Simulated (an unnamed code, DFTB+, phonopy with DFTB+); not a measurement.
# SnS (F-43m): a ladder of cost for phonons

Aim: how near do cheap force models come to DFT for the phonons of SnS (F-43m)?

Program: the unnamed code. Level of theory: DFT PBEsol, scalar-relativistic, plane waves, PAW (first level). Results are calculated unless marked as measured.

**1. The structure**

Symmetry: F-43m, No. 216, cubic system. Conventional cell: a = 6.530 Å, b = 6.530 Å, c = 6.530 Å, α = 90.00°, β = 90.00°, γ = 90.00°. Nearest to Sn lie 4 S at 2.83 Å. S has 4 Sn at 2.83 Å nearest. Farther neighbours and most contacts between anions are not listed.

**2. A first look**

A cheap run with smearing and empty bands tells whether the crystal has a gap, which sets the smearing width and the k meshes later on.

File input.yaml:

```yaml
crystal:
  lattice:
    - [-3.265142, 0.0, 3.265142]
    - [0.0, 3.265142, 3.265142]
    - [-3.265142, 3.265142, 0.0]
  atoms:
    - { symbol: Sn, position: [0.0, 0.0, 0.0] }
    - { symbol: S, position: [0.75, 0.75, 0.75] }
kpoints:
  mp_grid: { grid: [6, 6, 6] }
hamiltonian:
  xc: pbesol
scf:
  occupations: { method: gaussian, width: 0.1 }
output:
  forces: true
  stress: true
  eigenvalues: true
```

The run is started by

```console
$ dft run input.yaml --threads 2 --pin off --max-ram 5120MiB --backend cpu --events-out ev --progress --plain --runs-dir out
```

Numbers of over 12 decimals in the logs are rounded to 6 here.

What it wrote:

```text
Engine: dft, x86_64-unknown-linux-gnu
Pseudopotentials: kind: paw
Pseudopotential: Sn, paw, valence charge 14, recommended cutoff 420 eV (normal), Sn.paw
Pseudopotential: S, paw, valence charge 6, recommended cutoff 420 eV (normal), S.paw
Functional definition: PBEsol
  exchange = pbesol_x
  correlation = pbesol_c
Crystal: 2 atoms, lattice volume = 69.620 Å³
Basis set: ecut = 420 eV, 1363 PW (Γ), exchange–correlation on 64×64×64 points (8 copies of the dense FFT grid, shifted against one another)
Bands: 14, of which v1, the nominal top of the filled ones, is band 10 counted from 1 (9 counted from 0)
Symmetry: 24 space group operations
Space group: F-43m (ITA 216), of the structure as read, at distance tolerance 4.1e-5 Å
k-points: 16 of 216 (time reversal used)
Non-local potential: Sn, projectors of the file, l = 0: 2, l = 1: 2, l = 2: 2, l = 3: 2
Non-local potential: S, projectors of the file, l = 0: 2, l = 1: 2, l = 2: 2
[...]
E_ewald      = -1321.284484
  E_core_change = 0.346789  (= ΣΔE_core)
  E_smearing   = -0.000735  (= −TS)
  E_closure    = 0.000000  (closes the sum)
  Σ components = -6834.874513   (vs F -6834.874513, Δ=0.00e0)
--- Forces (eV/Å), atoms counted from 1 ---
  atom   1  Sn    -0.00000000    -0.00000000     0.00000000
  atom   2  S      0.00000000     0.00000000    -0.00000000
  max |Σ_I F_I| component: 3.70e-17 eV/Å
--- Stress (GPa, compression-positive) ---
       -1.781880       0.000000       0.000000
       -0.000000      -1.781880       0.000000
        0.000000       0.000000      -1.781880
  P = ⅓ Tr σ = -1.7819 GPa (-17.819 kbar)
--- Band table (eV; the first three rows and the last of 16) ---
  k-point 0: bands = [... 6 lower, -0.3152, 2.3350, 2.3350, 2.3350, 6.4799, 6.4799, 6.4799, 9.9719]
  k-point 1: bands = [... 6 lower, -0.9461, 2.1964, 2.1964, 2.6313, 6.4266, 6.7247, 6.7247, 10.9336]
  k-point 2: bands = [... 6 lower, -1.9319, 1.9589, 1.9589, 2.7097, 7.0740, 7.0740, 7.1465, 11.3441]
  k-point 15: bands = [... 6 lower, -2.6122, 0.9483, 1.0063, 4.5702, 5.7495, 7.7806, 9.0076, 9.9974]
[key lines of the parts left out:]
SCF converged after 6 iterations
Free energy (F): -6834.874513 eV
Fermi energy:    4.712113 eV
```

The job ended after 0.75 s (2 threads of Intel Xeon Platinum 8488C (Sapphire Rapids), shared host; peak memory 0.37 GiB; 1.3 s of CPU time).

Worked out from the results:

```yaml
pressure: -1.782 GPa
volume_per_atom: 34.81 Å³
gap_on_the_k_mesh: 0.2370 eV
```

A gap of 0.24 eV on this mesh is too small to trust, so smearing is kept; the start stands at -1.8 GPa.

**3. Relaxing the cell and atoms**

Harmonic phonons need atoms free of forces, and the cell at zero pressure is wanted, so the reference level first brings cell and atoms to rest.

input.yaml, the sections that differ from step 2:

```yaml
kpoints:
  mp_grid: { grid: [8, 8, 8] }
scf:
  occupations: { method: gaussian, width: 0.01 }
relax:
  adjacent_minimum: "off"
  f_tol: 0.005
  max_steps: 80
  cell: { stress_tol: 0.05 }
# crystal, hamiltonian, output: as in step 2
```

What it wrote:

```text
[...]
Crystal: 2 atoms, lattice volume = 69.620 Å³
Basis set: ecut = 420 eV, 1363 PW (Γ), exchange–correlation on 64×64×64 points (8 copies of the dense FFT grid, shifted against one another)
Bands: 14, of which v1, the nominal top of the filled ones, is band 10 counted from 1 (9 counted from 0)
Symmetry: 24 space group operations
[...]
k-points: 29 of 512 (time reversal used)
[...]
SCF iter   1: F=—  HF=-6834.874717 eV  |F-HF|=—  |Δ(HF+E_count)|=         —  Δρ=1.89e-3  dr2=2.59e-3  ethr=1.77e-3  ⟨swp⟩=6.3  Hψ=2519  notcnv=0
[...]
SCF iter   6: F=-6834.874355 eV  HF=-6834.874355 eV  |F-HF|=1.92e-8  |Δ(HF+E_count)|=   2.86e-6  Δρ=7.02e-6  dr2=2.24e-8  ethr=5.00e-10  ⟨swp⟩=4.7  Hψ=2173  notcnv=0
SCF 1 converged in 6 iterations: F = -6834.874355 eV  dr2 = 2.24e-8
[...]
relax step   1: F+E_penalty+E_count = -6834.87435511 eV  Δ(F+E_penalty+E_count) = +0.000e0 eV  max|allowed force component| = 5.366e-16 eV/Å  Δτ_max = 0.0000 Å  P = -1.764 GPa  Ω = 69.620 Å³  (6 SCF iters, dr2 threshold 1.00e-7 eV, accepted)
[...]
relax step   2: F+E_penalty+E_count = -6834.89472169 eV  Δ(F+E_penalty+E_count) = -2.037e-2 eV  max|allowed force component| = 5.690e-16 eV/Å  Δτ_max = 0.0000 Å  P = +0.391 GPa  Ω = 65.319 Å³  energy of the carried Pulay correction = +4.718e-4 eV  (6 SCF iters, dr2 threshold 2.00e-7 eV, accepted)
[...]
relax step   4: F+E_penalty+E_count = -6834.89514890 eV  Δ(F+E_penalty+E_count) = +3.825e-4 eV  max|allowed force component| = 3.932e-16 eV/Å  Δτ_max = 0.0000 Å  P = -0.024 GPa  Ω = 66.060 Å³  stress off target by 2.44e-2 GPa  SCF on the basis re-selected at this cell (its energy is not comparable with the rows above)  (6 SCF iters)
basis re-selected at this cell: Δ(F+E_penalty+E_count) = +3.825e-4 eV, ΔP = -0.001 GPa vs the last step (what re-selecting the basis moved, of the pressure what is left beyond the Pulay correction that the steps carried, after the strain that the cell walked since its last selection, with what the two solves' SCF thresholds leave and, on support functions, any second-order correction that the steps lacked; it is no m [...]
SCF converged after 6 iterations
Free energy (F): -6834.895149 eV
[...]
Internal energy: -6834.895083 eV  (E = F + TS)
E sigma→0 (E₀):  -6834.895116 eV
Entropy (-TS):   -0.000066 eV (-0.033 meV/atom)
Fermi energy:    5.349552 eV
[...]
--- Stress (GPa, compression-positive) ---
       -0.024448       0.000000       0.000000
        0.000000      -0.024448      -0.000000
        0.000000      -0.000000      -0.024448
  P = ⅓ Tr σ = -0.0244 GPa (-0.244 kbar)
--- Band table (eV; the first three rows and the last of 29) ---
  k-point 0: bands = [... 6 lower, 0.3730, 2.7196, 2.7196, 2.7196, 7.0250, 7.0250, 7.0250, 10.6120]
  k-point 1: bands = [... 6 lower, -0.1029, 2.6307, 2.6307, 2.9932, 6.9470, 7.1835, 7.1835, 11.2624]
  k-point 2: bands = [... 6 lower, -0.9813, 2.4392, 2.4392, 3.2341, 7.2518, 7.4946, 7.4946, 11.9772]
  k-point 28: bands = [... 6 lower, -2.2288, 1.1608, 1.2408, 5.3496, 7.2757, 7.2828, 9.5945, 10.5527]
--- Relaxed structure (3 steps of the walk, 3 accepted, 1 SCFs on fresh bases) ---
  F+E_penalty+E_count = -6834.89514890 eV   max|allowed force component| = 3.932e-16 eV/Å   (the final SCF, on the basis selected at the relaxed cell)
  cell:  # Å, volume = 66.0600 Å³
    - [-3.208506, 0, 3.208506]
    - [0, 3.208506, 3.208506]
    - [-3.208506, 3.208506, 0]
  atoms:
    - { symbol: Sn, position: [0, 0, 0] }
    - { symbol: S, position: [0.750000, 0.750000, 0.750000] }
```

Run time: 7 s. Hardware: 2 threads; peak memory 0.44 GiB; 14 s of CPU time.

Step by step:

| step | energy less that of the first step (eV) | largest force component (eV/Å) | pressure (GPa) | volume (Å³) |
| --- | --- | --- | --- | --- |
| 1 | 0.0000 | 0.0000 | -1.76 | 69.62 |
| 2 | -0.0204 | 0.0000 | 0.39 | 65.32 |
| 3 | -0.0212 | 0.0000 | -0.02 | 66.06 |
| 4* | -0.0208 | 0.0000 | -0.02 | 66.06 |

Relaxation steps marked * repeat the geometry before them on a plane-wave basis chosen anew for their cell, so energy and pressure can jump there.

Forces are held to the 24 operations that the run works with; a distortion that breaks them can't arise in this run.

| conventional cell, symmetrised | before | after | change |
| --- | --- | --- | --- |
| a (Å) | 6.530 | 6.417 | -1.7 % |
| b (Å) | 6.530 | 6.417 | -1.7 % |
| c (Å) | 6.530 | 6.417 | -1.7 % |
| volume (Å³/atom) | 34.81 | 33.03 | -5.1 % |

The relaxed structure:

```xyz
2
Lattice="-3.2085 0.0000 3.2085 0.0000 3.2085 3.2085 -3.2085 3.2085 0.0000" Properties=species:S:1:pos:R:3 pbc="T T T"
Sn    0.0000    0.0000    0.0000
S    -4.8128    4.8128    4.8128
```

Worked out from the results:

* pressure: -0.02445 GPa
* volume per atom: 33.03 Å³
* gap on the k-mesh: 0 eV

**4. Relaxing the cell and atoms**

The relaxed cell has no gap, so the search is taken up again with smearing on a denser mesh.

File input.yaml:

```yaml
crystal:
  lattice:
    - [-3.2085059308, 0.0, 3.2085059308]
    - [0.0, 3.2085059308, 3.2085059308]
    - [-3.2085059308, 3.2085059308, 0.0]
  atoms:
    - { symbol: Sn, position: [0.0, 0.0, 0.0] }
    - { symbol: S, position: [0.75, 0.75, 0.75] }
kpoints:
  mp_grid: { grid: [10, 10, 10] }
hamiltonian:
  xc: pbesol
scf:
  occupations: { method: gaussian, width: 0.1 }
output:
  forces: true
  stress: true
  eigenvalues: true
  write_density: true
  write_potential: true
  elf: true
  volumetric_format: npy
relax:
  adjacent_minimum: "off"
  f_tol: 0.005
  max_steps: 80
  cell: { stress_tol: 0.05 }
```

What it wrote:

```text
[...]
Crystal: 2 atoms, lattice volume = 66.060 Å³
Basis set: ecut = 420 eV, 1243 PW (Γ), exchange–correlation on 64×64×64 points (8 copies of the dense FFT grid, shifted against one another)
Bands: 14, of which v1, the nominal top of the filled ones, is band 10 counted from 1 (9 counted from 0)
Symmetry: 24 space group operations
[...]
k-points: 47 of 1000 (time reversal used)
[...]
SCF iter   1: F=—  HF=-6834.896216 eV  |F-HF|=—  |Δ(HF+E_count)|=         —  Δρ=2.35e-3  dr2=4.66e-3  ethr=1.77e-3  ⟨swp⟩=5.9  Hψ=3856  notcnv=0
[...]
SCF iter   6: F=-6834.895011 eV  HF=-6834.895011 eV  |F-HF|=3.95e-9  |Δ(HF+E_count)|=   1.61e-6  Δρ=6.94e-6  dr2=2.34e-8  ethr=5.00e-10  ⟨swp⟩=8.4  Hψ=5208  notcnv=0
SCF 1 converged in 6 iterations: F = -6834.895011 eV  dr2 = 2.34e-8
[...]
relax step   1: F+E_penalty+E_count = -6834.89501127 eV  Δ(F+E_penalty+E_count) = +0.000e0 eV  max|allowed force component| = 3.886e-16 eV/Å  Δτ_max = 0.0000 Å  P = +0.001 GPa  Ω = 66.060 Å³  (6 SCF iters, dr2 threshold 1.00e-7 eV, accepted)
[...]
eigensolver tolerance schedule: the retry pair's looser diagonalisation over-reported the residual by 3371.10 of it (diagonalisation noise at 0.71 of the residual, at the tolerance the schedule requests for it); recorded, not acted on — ethr = c·dr2/N_el stays at c = 1.0e-1
[...]
SCF 2 converged in 6 iterations: F = -6834.895011 eV  dr2 = 2.04e-12
relax step   2: F+E_penalty+E_count = -6834.89501129 eV  Δ(F+E_penalty+E_count) = -1.189e-8 eV  max|allowed force component| = 3.701e-16 eV/Å  Δτ_max = 0.0000 Å  P = +0.001 GPa  Ω = 66.060 Å³  stress off target by 1.33e-3 GPa  SCF on the basis re-selected at this cell (its energy is not comparable with the rows above)  (6 SCF iters)
basis re-selected at this cell: Δ(F+E_penalty+E_count) = -1.189e-8 eV, ΔP = -0.000 GPa vs the last step (what re-selecting the basis moved, of the pressure what is left beyond the Pulay correction that the steps carried, after the strain that the cell walked since its last selection, with what the two solves' SCF thresholds leave and, on support functions, any second-order correction that the steps lacked; it is no m [...]
SCF converged after 6 iterations
Free energy (F): -6834.895011 eV
[...]
Internal energy: -6834.893618 eV  (E = F + TS)
E sigma→0 (E₀):  -6834.894315 eV
Entropy (-TS):   -0.001393 eV (-0.697 meV/atom)
Fermi energy:    5.319585 eV
[...]
--- Stress (GPa, compression-positive) ---
        0.001326       0.000000       0.000000
       -0.000000       0.001326       0.000000
        0.000000       0.000000       0.001326
  P = ⅓ Tr σ = 0.0013 GPa (0.013 kbar)
--- Band table (eV; the first three rows and the last of 47) ---
  k-point 0: bands = [... 6 lower, 0.3742, 2.7219, 2.7219, 2.7219, 7.0257, 7.0257, 7.0257, 10.6134]
  k-point 1: bands = [... 6 lower, 0.0511, 2.6632, 2.6632, 2.9176, 6.9573, 7.1309, 7.1309, 11.0569]
  k-point 2: bands = [... 6 lower, -0.6238, 2.5216, 2.5216, 3.1808, 7.0504, 7.3728, 7.3728, 11.8337]
  k-point 46: bands = [... 6 lower, -2.2328, 1.1906, 1.2634, 5.2862, 6.6413, 7.9657, 9.6373, 10.5632]
--- Relaxed structure (1 steps of the walk, 1 accepted, 1 SCFs on fresh bases) ---
[...]
cell:  # Å, volume = 66.0600 Å³
    - [-3.2085059308, 0.0, 3.2085059308]
    - [0.0, 3.2085059308, 3.2085059308]
    - [-3.2085059308, 3.2085059308, 0.0]
  atoms:
    - { symbol: Sn, position: [0.0, 0.0, 0.0] }
    - { symbol: S, position: [0.750000, 0.750000, 0.750000] }
```

It took 3.9 s on 2 threads; peak memory 0.45 GiB.

Little changed from the start: no atom moved by 0.005 Å and no cell edge by 0.1 %.

Worked out from the results:

- pressure: 0.001326 GPa

**5. Tight relaxation**

Linear response wants forces and stress near zero, so the relaxation is tightened. Mesh or smearing change with it, which can move the cell a little.

input.yaml, the sections that differ from step 4:

```yaml
kpoints:
  mp_grid: { grid: [12, 12, 12] }
scf:
  occupations: { method: methfessel_paxton, width: 0.15 }
relax:
  adjacent_minimum: "off"
  f_tol: 0.001
  max_steps: 60
  cell: { stress_tol: 0.01 }
# crystal, hamiltonian, output: as in step 4
```

What it wrote:

```text
[...]
Crystal: 2 atoms, lattice volume = 66.060 Å³
Basis set: ecut = 420 eV, 1243 PW (Γ), exchange–correlation on 64×64×64 points (8 copies of the dense FFT grid, shifted against one another)
Bands: 14, of which v1, the nominal top of the filled ones, is band 10 counted from 1 (9 counted from 0)
Symmetry: 24 space group operations
[...]
k-points: 72 of 1728 (time reversal used)
[...]
SCF iter   1: F=—  HF=-6834.895011 eV  |F-HF|=—  |Δ(HF+E_count)|=         —  Δρ=2.29e-3  dr2=4.19e-3  ethr=1.77e-3  ⟨swp⟩=5.5  Hψ=5713  notcnv=0
[...]
SCF iter   7: F=-6834.893957 eV  HF=-6834.893957 eV  |F-HF|=2.06e-8  |Δ(HF+E_count)|=   2.05e-7  S|Δr|=    0.00e0  Δρ=4.29e-6  dr2=1.36e-8  ethr=5.00e-10  ⟨swp⟩=10.9  Hψ=7624  notcnv=0
SCF 1 converged in 7 iterations: F = -6834.893957 eV  dr2 = 1.36e-8
[...]
relax step   1: F+E_penalty+E_count = -6834.89395670 eV  Δ(F+E_penalty+E_count) = +0.000e0 eV  max|allowed force component| = 3.053e-16 eV/Å  Δτ_max = 0.0000 Å  P = +0.036 GPa  Ω = 66.060 Å³  (7 SCF iters, dr2 threshold 1.00e-7 eV, accepted)
[...]
relax step   2: F+E_penalty+E_count = -6834.89395319 eV  Δ(F+E_penalty+E_count) = +3.508e-6 eV  max|allowed force component| = 5.551e-16 eV/Å  Δτ_max = 0.0000 Å  P = -0.011 GPa  Ω = 66.144 Å³  energy of the carried Pulay correction = -1.020e-5 eV  (5 SCF iters, dr2 threshold 3.29e-9 eV, accepted)
[...]
relax step   4: F+E_penalty+E_count = -6834.89396258 eV  Δ(F+E_penalty+E_count) = -6.387e-6 eV  max|allowed force component| = 5.921e-16 eV/Å  Δτ_max = 0.0000 Å  P = +0.000 GPa  Ω = 66.125 Å³  stress off target by 7.29e-6 GPa  SCF on the basis re-selected at this cell (its energy is not comparable with the rows above)  (7 SCF iters)
[...]
SCF converged after 7 iterations
Stability not checked: this state was not tested for a lower state beside it, because cold or Methfessel-Paxton smearing, or corrected tetrahedra, fill the levels in a way that the test cannot read (fill_not_monotonic; see scf.lower_state_search)
Free energy (F): -6834.893963 eV
[...]
Internal energy: -6834.894821 eV  (E = F + TS)
E sigma→0 (E₀):  -6834.894177 eV
Entropy (-TS):   0.000858 eV (0.429 meV/atom)
Fermi energy:    5.300598 eV
[...]
--- Stress (GPa, compression-positive) ---
        0.000007       0.000000       0.000000
        0.000000       0.000007      -0.000000
        0.000000      -0.000000       0.000007
  P = ⅓ Tr σ = 0.0000 GPa (0.000 kbar)
--- Band table (eV; the first three rows and the last of 72) ---
  k-point 0: bands = [... 6 lower, 0.3628, 2.7182, 2.7182, 2.7182, 7.0163, 7.0163, 7.0163, 10.6033]
  k-point 1: bands = [... 6 lower, 0.1313, 2.6768, 2.6768, 2.8622, 6.9611, 7.0907, 7.0907, 10.9217]
  k-point 2: bands = [... 6 lower, -0.3936, 2.5702, 2.5702, 3.1055, 6.9674, 7.2768, 7.2768, 11.6024]
  k-point 71: bands = [... 6 lower, -2.2337, 1.1600, 1.2400, 5.3429, 7.2711, 7.2724, 9.5844, 10.5445]
--- Relaxed structure (3 steps of the walk, 3 accepted, 1 SCFs on fresh bases) ---
[...]
cell:  # Å, volume = 66.1249 Å³
    - [-3.209556, 0, 3.209556]
    - [0, 3.209556, 3.209556]
    - [-3.209556, 3.209556, 0]
  atoms:
    - { symbol: Sn, position: [0, 0, 0] }
    - { symbol: S, position: [0.750000, 0.750000, 0.750000] }
```

Wall time 16 s (2 threads); peak memory 0.48 GiB.

Little changed from the start: no atom moved by 0.005 Å and no cell edge by 0.1 %.

Worked out from the results:

| Item | Value |
| --- | --- |
| pressure | 7.29e-6 GPa |
| volume per atom | 33.06 Å³ |

The pressure is down to 7.3e-6 GPa, small enough for phonons.

[end of part 1 of 4]

[Host names and launcher messages were left out of these logs when they were recorded.]

[Logs are printed without paths, hosts, clocks, repeated set-up lines and the standing remarks that a program may print on its own settings, such as how far it seeks lower states.]

[Hosts, paths, dates, database ids (printed as entryN), source tags and the programs' standing remarks are cut or masked in the printed files.]
